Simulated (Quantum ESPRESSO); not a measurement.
# NaI (Fm-3m): a volume series of phonon spectra, part 4 of 8

Wanted: mode Grüneisen parameters of NaI and a free-energy fit over volumes.

What experiment has found for this phase:
- volume expansion coefficient 135 1e-6/K near room temperature (given in “Descriptors for thermal expansion in solids”, 2017, arXiv:1701.03966)

Quantum ESPRESSO 7.5; DFT LDA, scalar-relativistic, plane waves, GBRV ultrasoft pseudopotentials.

So far. Step 4 (Self-consistent run): On a basis chosen for the relaxed cell the pressure is -0.001 GPa, small enough for phonons. Step 5 (Zone-centre response): The Born charges sum to zero within 0.14 e; the rest is removed before use. Acoustic frequencies in this log differ from zero by the error of the sum rule, which ph.x does not impose.

### Step 6. A displaced supercell

One atom (for the harmonic constants) or a pair of atoms (for the cubic ones) is moved by a few hundredths of an ångström; the forces on all atoms give a column of force constants. The threshold is tight because the forces are small.

System of this step: NaI. The structure is orthorhombic, space group Imm2 (No. 44). The conventional cell has a = 8.869 Å, b = 12.543 Å, c = 8.869 Å, α = 90.00°, β = 90.00°, γ = 90.00°. Nearest to Na lie 6 I at 3.14 Å. Na has 6 I at 3.14 to 3.15 Å nearest. Nearest to Na lie 6 I at 3.12 to 3.14 Å. Nearest to I lie 6 Na at 3.12 to 3.15 Å. Nearest to I lie 6 Na at 3.14 Å. Farther neighbours and most contacts between anions are not listed.

Contents of disp-00002.in:

```
&control
   calculation = 'scf'
   prefix = 'x'
   outdir = './tmp'
   pseudo_dir = './pseudo'
   tprnfor = .true.
   disk_io = 'none'
/
&system
   ibrav = 0
   nat = 16
   ntyp = 2
   ecutwfc = 45.0
   ecutrho = 270.0
   occupations = 'fixed'
   nbnd = 66
/
&electrons
   conv_thr = 1.0d-11
   mixing_beta = 0.7
   electron_maxstep = 100
/
ATOMIC_SPECIES
 Na     22.9898  Na.upf
 I     126.9045  I.upf
CELL_PARAMETERS angstrom
     0.000000000    6.271585718    6.271585718
     6.271585718    0.000000000    6.271585718
     6.271585718    6.271585718    0.000000000
ATOMIC_POSITIONS crystal
 Na     0.000000000   0.000000000   0.000000000
 Na     0.500000000   0.000000000   0.000000000
 Na     0.000000000   0.500000000   0.000000000
 Na     0.500000000   0.500000000   0.000000000
 Na     0.000000000   0.000000000   0.500000000
 Na     0.500000000   0.000000000   0.500000000
 Na     0.000000000   0.500000000   0.500000000
 Na     0.500000000   0.500000000   0.500000000
 I      0.252254954   0.250000000   0.250000000
 I      0.750000000   0.250000000   0.250000000
 I      0.250000000   0.750000000   0.250000000
 I      0.750000000   0.750000000   0.250000000
 I      0.250000000   0.250000000   0.750000000
 I      0.750000000   0.250000000   0.750000000
 I      0.250000000   0.750000000   0.750000000
 I      0.750000000   0.750000000   0.750000000
K_POINTS automatic
 3 3 3 0 0 0
```

Command:

```sh
> OMP_NUM_THREADS=1 mpirun -n 4 pw.x -nk 4 -in disp-00002.in > disp-00002.out
```

Log:

```text
[banner, memory and clock lines left out]
Program PWSCF v.7.5

     Message from routine setup:
     using ibrav=0 with symmetry is DISCOURAGED, use correct ibrav instead

     G-vector sticks info

     bravais-lattice index     =            0
     lattice parameter (alat)  =      16.7607  a.u.
     unit-cell volume          =    3329.3441 (a.u.)^3
     number of atoms/cell      =           16
     number of atomic types    =            2
     number of electrons       =       128.00
     number of Kohn-Sham states=           66
     kinetic-energy cutoff     =      45.0000  Ry
     charge density cutoff     =     270.0000  Ry
     scf convergence threshold =      1.0E-11
     mixing beta               =       0.7000
     number of iterations used =            8  plain     mixing
     Exchange-correlation= SLA  PZ   NOGX NOGC
                           (   1   1   0   0   0   0   0)

     celldm(1)=  16.760664  celldm(2)=   0.000000  celldm(3)=   0.000000
     celldm(4)=   0.000000  celldm(5)=   0.000000  celldm(6)=   0.000000

     crystal axes: (cart. coord. in units of alat)
               a(1) = (   0.000000   0.707107   0.707107 )
               a(2) = (   0.707107   0.000000   0.707107 )
               a(3) = (   0.707107   0.707107   0.000000 )

     reciprocal axes: (cart. coord. in units 2 pi/alat)
               b(1) = ( -0.707107  0.707107  0.707107 )
               b(2) = (  0.707107 -0.707107  0.707107 )
               b(3) = (  0.707107  0.707107 -0.707107 )

     PseudoPot. # 1 for Na read from file:
     ./pseudo/Na.upf
     Pseudo is Ultrasoft, Zval =  9.0
     Using radial grid of  819 points,  5 beta functions with:
                l(1) =   0
                l(2) =   0
                l(3) =   1
                l(4) =   1
                l(5) =   2
     Q(r) pseudized with  8 coefficients,  rinner =    1.250   1.250   1.250
                                                       1.250   1.250

     PseudoPot. # 2 for I  read from file:
     ./pseudo/I.upf
     Pseudo is Ultrasoft + core correction, Zval =  7.0
     Using radial grid of  893 points,  6 beta functions with:
                l(1) =   0
                l(2) =   0
                l(3) =   1
                l(4) =   1
                l(5) =   2
                l(6) =   2
     Q(r) pseudized with  8 coefficients,  rinner =    1.500   1.500   1.500
                                                       1.500   1.500

     atomic species   valence    mass     pseudopotential
     Na                9.00    22.98980     Na( 1.00)
     I                 7.00   126.90450     I ( 1.00)

      4 Sym. Ops. (no inversion) found ( 2 have fractional translation)

   Cartesian axes

     site n.     atom                  positions (alat units)
         1        Na     tau(   1) = (   0.0000000   0.0000000   0.0000000  )
         2        Na     tau(   2) = (   0.0000000   0.3535534   0.3535534  )
         3        Na     tau(   3) = (   0.3535534   0.0000000   0.3535534  )
         4        Na     tau(   4) = (   0.3535534   0.3535534   0.7071068  )
         5        Na     tau(   5) = (   0.3535534   0.3535534   0.0000000  )
         6        Na     tau(   6) = (   0.3535534   0.7071068   0.3535534  )
         7        Na     tau(   7) = (   0.7071068   0.3535534   0.3535534  )
         8        Na     tau(   8) = (   0.7071068   0.7071068   0.7071068  )
         9        I      tau(   9) = (   0.3535534   0.3551479   0.3551479  )
        10        I      tau(  10) = (   0.3535534   0.7071068   0.7071068  )
        11        I      tau(  11) = (   0.7071068   0.3535534   0.7071068  )
        12        I      tau(  12) = (   0.7071068   0.7071068   1.0606602  )
        13        I      tau(  13) = (   0.7071068   0.7071068   0.3535534  )
        14        I      tau(  14) = (   0.7071068   1.0606602   0.7071068  )
        15        I      tau(  15) = (   1.0606602   0.7071068   0.7071068  )
        16        I      tau(  16) = (   1.0606602   1.0606602   1.0606602  )

     number of k points=     8
                       cart. coord. in units 2pi/alat
        k(    1) = (   0.0000000   0.0000000   0.0000000), wk =   0.0740741
        k(    2) = (   0.2357023   0.2357023  -0.2357023), wk =   0.2962963
        k(    3) = (   0.4714045   0.0000000  -0.0000000), wk =   0.1481481
        k(    4) = (  -0.0000000  -0.4714045   0.4714045), wk =   0.1481481
        k(    5) = (   0.2357023   0.2357023   0.2357023), wk =   0.2962963
        k(    6) = (   0.0000000   0.4714045  -0.0000000), wk =   0.2962963
        k(    7) = (  -0.4714045   0.0000000  -0.4714045), wk =   0.5925926
        k(    8) = (   0.0000000   0.4714045   0.4714045), wk =   0.1481481

     Dense  grid:   248849 G-vectors     FFT dimensions: (  90,  90,  90)

     Smooth grid:   135515 G-vectors     FFT dimensions: (  72,  72,  72)

     Check: negative core charge=   -0.000002

     Initial potential from superposition of free atoms

     starting charge     127.9551, renormalised to     128.0000
     Starting wfcs are   72 randomized atomic wfcs

     per-process dynamical memory:   229.8 Mb

     Self-consistent Calculation

     iteration #  1     ecut=    45.00 Ry     beta= 0.70
     Davidson diagonalization with overlap
     ethr =  1.00E-02,  avg # of iterations =  3.1

     Threshold (ethr) on eigenvalues was too large:
     Diagonalizing with lowered threshold

     Davidson diagonalization with overlap
     ethr =  1.15E-04,  avg # of iterations =  4.2

     total energy              =   -1280.04996280 Ry
     estimated scf accuracy    <       0.12008372 Ry

     iteration #  2     ecut=    45.00 Ry     beta= 0.70
     Davidson diagonalization with overlap
     ethr =  9.38E-05,  avg # of iterations =  2.0

     total energy              =   -1280.08050754 Ry
     estimated scf accuracy    <       0.01448360 Ry

     iteration #  3     ecut=    45.00 Ry     beta= 0.70
     Davidson diagonalization with overlap
     ethr =  1.13E-05,  avg # of iterations =  2.9

     total energy              =   -1280.08318467 Ry
     estimated scf accuracy    <       0.00047854 Ry

     iteration #  4     ecut=    45.00 Ry     beta= 0.70
     Davidson diagonalization with overlap
     ethr =  3.74E-07,  avg # of iterations =  5.8

     total energy              =   -1280.08339222 Ry
     estimated scf accuracy    <       0.00011397 Ry

     iteration #  5     ecut=    45.00 Ry     beta= 0.70
     Davidson diagonalization with overlap
     ethr =  8.90E-08,  avg # of iterations =  3.9

     total energy              =   -1280.08341056 Ry
     estimated scf accuracy    <       0.00001392 Ry

     iteration #  6     ecut=    45.00 Ry     beta= 0.70
     Davidson diagonalization with overlap
     ethr =  1.09E-08,  avg # of iterations =  4.5

     total energy              =   -1280.08341543 Ry
     estimated scf accuracy    <       0.00000084 Ry

     iteration #  7     ecut=    45.00 Ry     beta= 0.70
     Davidson diagonalization with overlap
     ethr =  6.58E-10,  avg # of iterations =  5.0

     total energy              =   -1280.08341613 Ry
     estimated scf accuracy    <       0.00000029 Ry

     iteration #  8     ecut=    45.00 Ry     beta= 0.70
     Davidson diagonalization with overlap
     ethr =  2.24E-10,  avg # of iterations =  2.2

     total energy              =   -1280.08341617 Ry
     estimated scf accuracy    <       0.00000002 Ry

     iteration #  9     ecut=    45.00 Ry     beta= 0.70
     Davidson diagonalization with overlap
     ethr =  1.43E-11,  avg # of iterations =  5.2

     total energy              =   -1280.08341619 Ry
     estimated scf accuracy    <          1.0E-09 Ry

     iteration # 10     ecut=    45.00 Ry     beta= 0.70
     Davidson diagonalization with overlap
     ethr =  8.08E-13,  avg # of iterations =  4.9

     total energy              =   -1280.08341619 Ry
     estimated scf accuracy    <          7.4E-11 Ry

     iteration # 11     ecut=    45.00 Ry     beta= 0.70
     Davidson diagonalization with overlap
     ethr =  1.00E-13,  avg # of iterations =  4.8

     End of self-consistent calculation

          k = 0.0000 0.0000 0.0000 ( 16889 PWs)   bands (ev):

   -47.5599 -47.5599 -47.5553 -47.5552 -47.5552 -47.5551 -47.5505 -47.5504
   -20.0709 -20.0701 -20.0700 -20.0696 -20.0677 -20.0659 -20.0651 -20.0650
   -20.0639 -20.0634 -20.0623 -20.0623 -20.0621 -20.0614 -20.0606 -20.0605
   -20.0597 -20.0597 -20.0580 -20.0568 -20.0568 -20.0567 -20.0563 -20.0555
    -9.1328  -8.7177  -8.7177  -8.7177  -8.7177  -8.6206  -8.6206  -8.6205
    -0.3452  -0.3452  -0.3451  -0.3451  -0.0235  -0.0235  -0.0235   1.3594
     1.3594   1.3595   1.3595   1.3595   1.3596   1.9086   1.9087   1.9087
     1.9087   1.9087   1.9087   1.9087   1.9088   2.2608   2.2609   2.2609
     5.8551   6.5867

          k = 0.2357 0.2357-0.2357 ( 17000 PWs)   bands (ev):

   -47.5599 -47.5599 -47.5552 -47.5552 -47.5552 -47.5552 -47.5505 -47.5504
   -20.0695 -20.0691 -20.0690 -20.0683 -20.0677 -20.0662 -20.0653 -20.0651
   -20.0636 -20.0628 -20.0623 -20.0622 -20.0621 -20.0621 -20.0616 -20.0609
   -20.0604 -20.0600 -20.0581 -20.0571 -20.0570 -20.0570 -20.0569 -20.0563
    -9.0366  -8.8297  -8.6954  -8.6947  -8.6940  -8.6469  -8.6462  -8.6454
    -0.1156  -0.1144  -0.1132   0.1284   0.1292   0.1299   0.1495   1.0762
     1.0804   1.0845   1.3671   1.4276   1.4311   1.4348   1.4824   1.4825
     1.4826   1.7552   1.7552   1.7553   1.9902   1.9902   2.1657   2.1657
     6.7454   7.1563

          k = 0.4714 0.0000-0.0000 ( 16977 PWs)   bands (ev):

[...]
7.0908   7.2331

          k =-0.0000-0.4714 0.4714 ( 16912 PWs)   bands (ev):

[...]
7.7161   7.7541

          k = 0.2357 0.2357 0.2357 ( 17000 PWs)   bands (ev):

[...]
6.7454   7.1564

          k = 0.0000 0.4714-0.0000 ( 16977 PWs)   bands (ev):

[...]
7.0908   7.2332

          k =-0.4714 0.0000-0.4714 ( 16912 PWs)   bands (ev):

[...]
7.7161   7.7538

          k = 0.0000 0.4714 0.4714 ( 16912 PWs)   bands (ev):

   -47.5599 -47.5599 -47.5552 -47.5552 -47.5552 -47.5552 -47.5505 -47.5504
   -20.0697 -20.0682 -20.0678 -20.0676 -20.0668 -20.0650 -20.0648 -20.0644
   -20.0640 -20.0631 -20.0631 -20.0630 -20.0629 -20.0623 -20.0615 -20.0609
   -20.0604 -20.0600 -20.0593 -20.0579 -20.0575 -20.0573 -20.0572 -20.0556
    -8.9046  -8.8402  -8.8401  -8.7060  -8.7060  -8.6366  -8.6359  -8.6352
     0.1897   0.1898   0.2397   0.2398   0.3676   0.4903   0.4906   0.5054
     0.7357   0.8309   0.8309   1.1392   1.1393   1.4637   1.4638   1.6306
     1.6311   1.6431   1.6706   1.7461   1.7462   1.7987   1.7987   2.1124
     7.7160   7.7543

     highest occupied, lowest unoccupied level (ev):     2.2609    5.8551

!    total energy              =   -1280.08341619 Ry
     estimated scf accuracy    <          2.9E-13 Ry

     The total energy is the sum of the following terms:
     one-electron contribution =    -659.34659199 Ry
     hartree contribution      =     366.14096927 Ry
     xc contribution           =    -491.86450623 Ry
     ewald contribution        =    -495.01328724 Ry

     convergence has been achieved in  11 iterations

     Forces acting on atoms (cartesian axes, Ry/au):

     atom    1 type  1   force =     0.00000053   -0.00000272   -0.00000272
     atom    2 type  1   force =     0.00000163   -0.00000129   -0.00000129
     atom    3 type  1   force =    -0.00000000    0.00032754   -0.00000012
     atom    4 type  1   force =     0.00000000   -0.00000257    0.00035269
     atom    5 type  1   force =     0.00000000   -0.00000012    0.00032754
     atom    6 type  1   force =     0.00000000    0.00035269   -0.00000257
     atom    7 type  1   force =    -0.00000163   -0.00000129   -0.00000129
     atom    8 type  1   force =    -0.00000053   -0.00000272   -0.00000272
     atom    9 type  2   force =    -0.00000000   -0.00109105   -0.00109105
     atom   10 type  2   force =     0.00000000    0.00024968    0.00024968
     atom   11 type  2   force =     0.00014192   -0.00000775    0.00010768
     atom   12 type  2   force =    -0.00014192    0.00010768   -0.00000775
     atom   13 type  2   force =     0.00014192    0.00010768   -0.00000775
     atom   14 type  2   force =    -0.00014192   -0.00000775    0.00010768
     atom   15 type  2   force =    -0.00000000   -0.00003424   -0.00003424
     atom   16 type  2   force =     0.00000000    0.00000624    0.00000624

     Total force =     0.001760     Total SCF correction =     0.000001
     Message from routine punch:
     Nothing written, as per user request (disk_io='none')
```

It took 5.3 min on 4 MPI ranks of Intel Xeon at 2.50GHz (Skylake/Cascade Lake), shared host; 18 min of CPU time.

This step gave:

| Property | Result |
| --- | --- |
| gap on the k-mesh | 3.594 eV |

At this level the gap is 3.59 eV on the k-mesh of the self-consistent run, which can miss the band edges.

### Step 7. Forces on a displaced cell

One atom (for the harmonic constants) or a pair of atoms (for the cubic ones) is moved by a few hundredths of an ångström; the forces on all atoms give a column of force constants. The threshold is tight because the forces are small.

disp-00001.in, as its differences from disp-00002.in of step 6:

```diff
@@ -30,3 +30,3 @@
 ATOMIC_POSITIONS crystal
- Na     0.000000000   0.000000000   0.000000000
+ Na     0.002254954   0.000000000   0.000000000
  Na     0.500000000   0.000000000   0.000000000
@@ -38,3 +38,3 @@
  Na     0.500000000   0.500000000   0.500000000
- I      0.252254954   0.250000000   0.250000000
+ I      0.250000000   0.250000000   0.250000000
  I      0.750000000   0.250000000   0.250000000
```

Command:

```sh
> OMP_NUM_THREADS=1 mpirun -n 4 pw.x -nk 4 -in disp-00001.in > disp-00001.out
```

Log:

```text
[banner, memory and clock lines left out]
Program PWSCF v.7.5

     Message from routine setup:
     using ibrav=0 with symmetry is DISCOURAGED, use correct ibrav instead

     G-vector sticks info

     bravais-lattice index     =            0
     lattice parameter (alat)  =      16.7607  a.u.
     unit-cell volume          =    3329.3441 (a.u.)^3
     number of atoms/cell      =           16
     number of atomic types    =            2
     number of electrons       =       128.00
[...]
atom    1 type  1   force =     0.00000000   -0.00085511   -0.00085511
     atom    2 type  1   force =    -0.00000000    0.00014730    0.00014730
     atom    3 type  1   force =     0.00013115   -0.00000486    0.00001615
[...]
atom   15 type  2   force =     0.00000186   -0.00000160   -0.00000160
     atom   16 type  2   force =     0.00000003   -0.00000291   -0.00000291

     Total force =     0.001449     Total SCF correction =     0.000003
     Message from routine punch:
     Nothing written, as per user request (disk_io='none')
[key lines of the parts left out:]
!    total energy              =   -1280.08342865 Ry
convergence has been achieved in  11 iterations
```

Elapsed: 5.5 min, on 4 MPI ranks; 18 min of CPU time.

[end of part 4 of 8]

[Logs are printed without paths, hosts, clocks, repeated set-up lines and the standing remarks that a program may print on its own settings, such as how far it seeks lower states.]

[Hosts, paths, dates, database ids (printed as entryN), source tags and the programs' standing remarks are cut or masked in the printed files.]

[A step with changed settings may run another functional than the one named; its input shows which.]

[Of the runs on displaced cells, only some may be shown.]
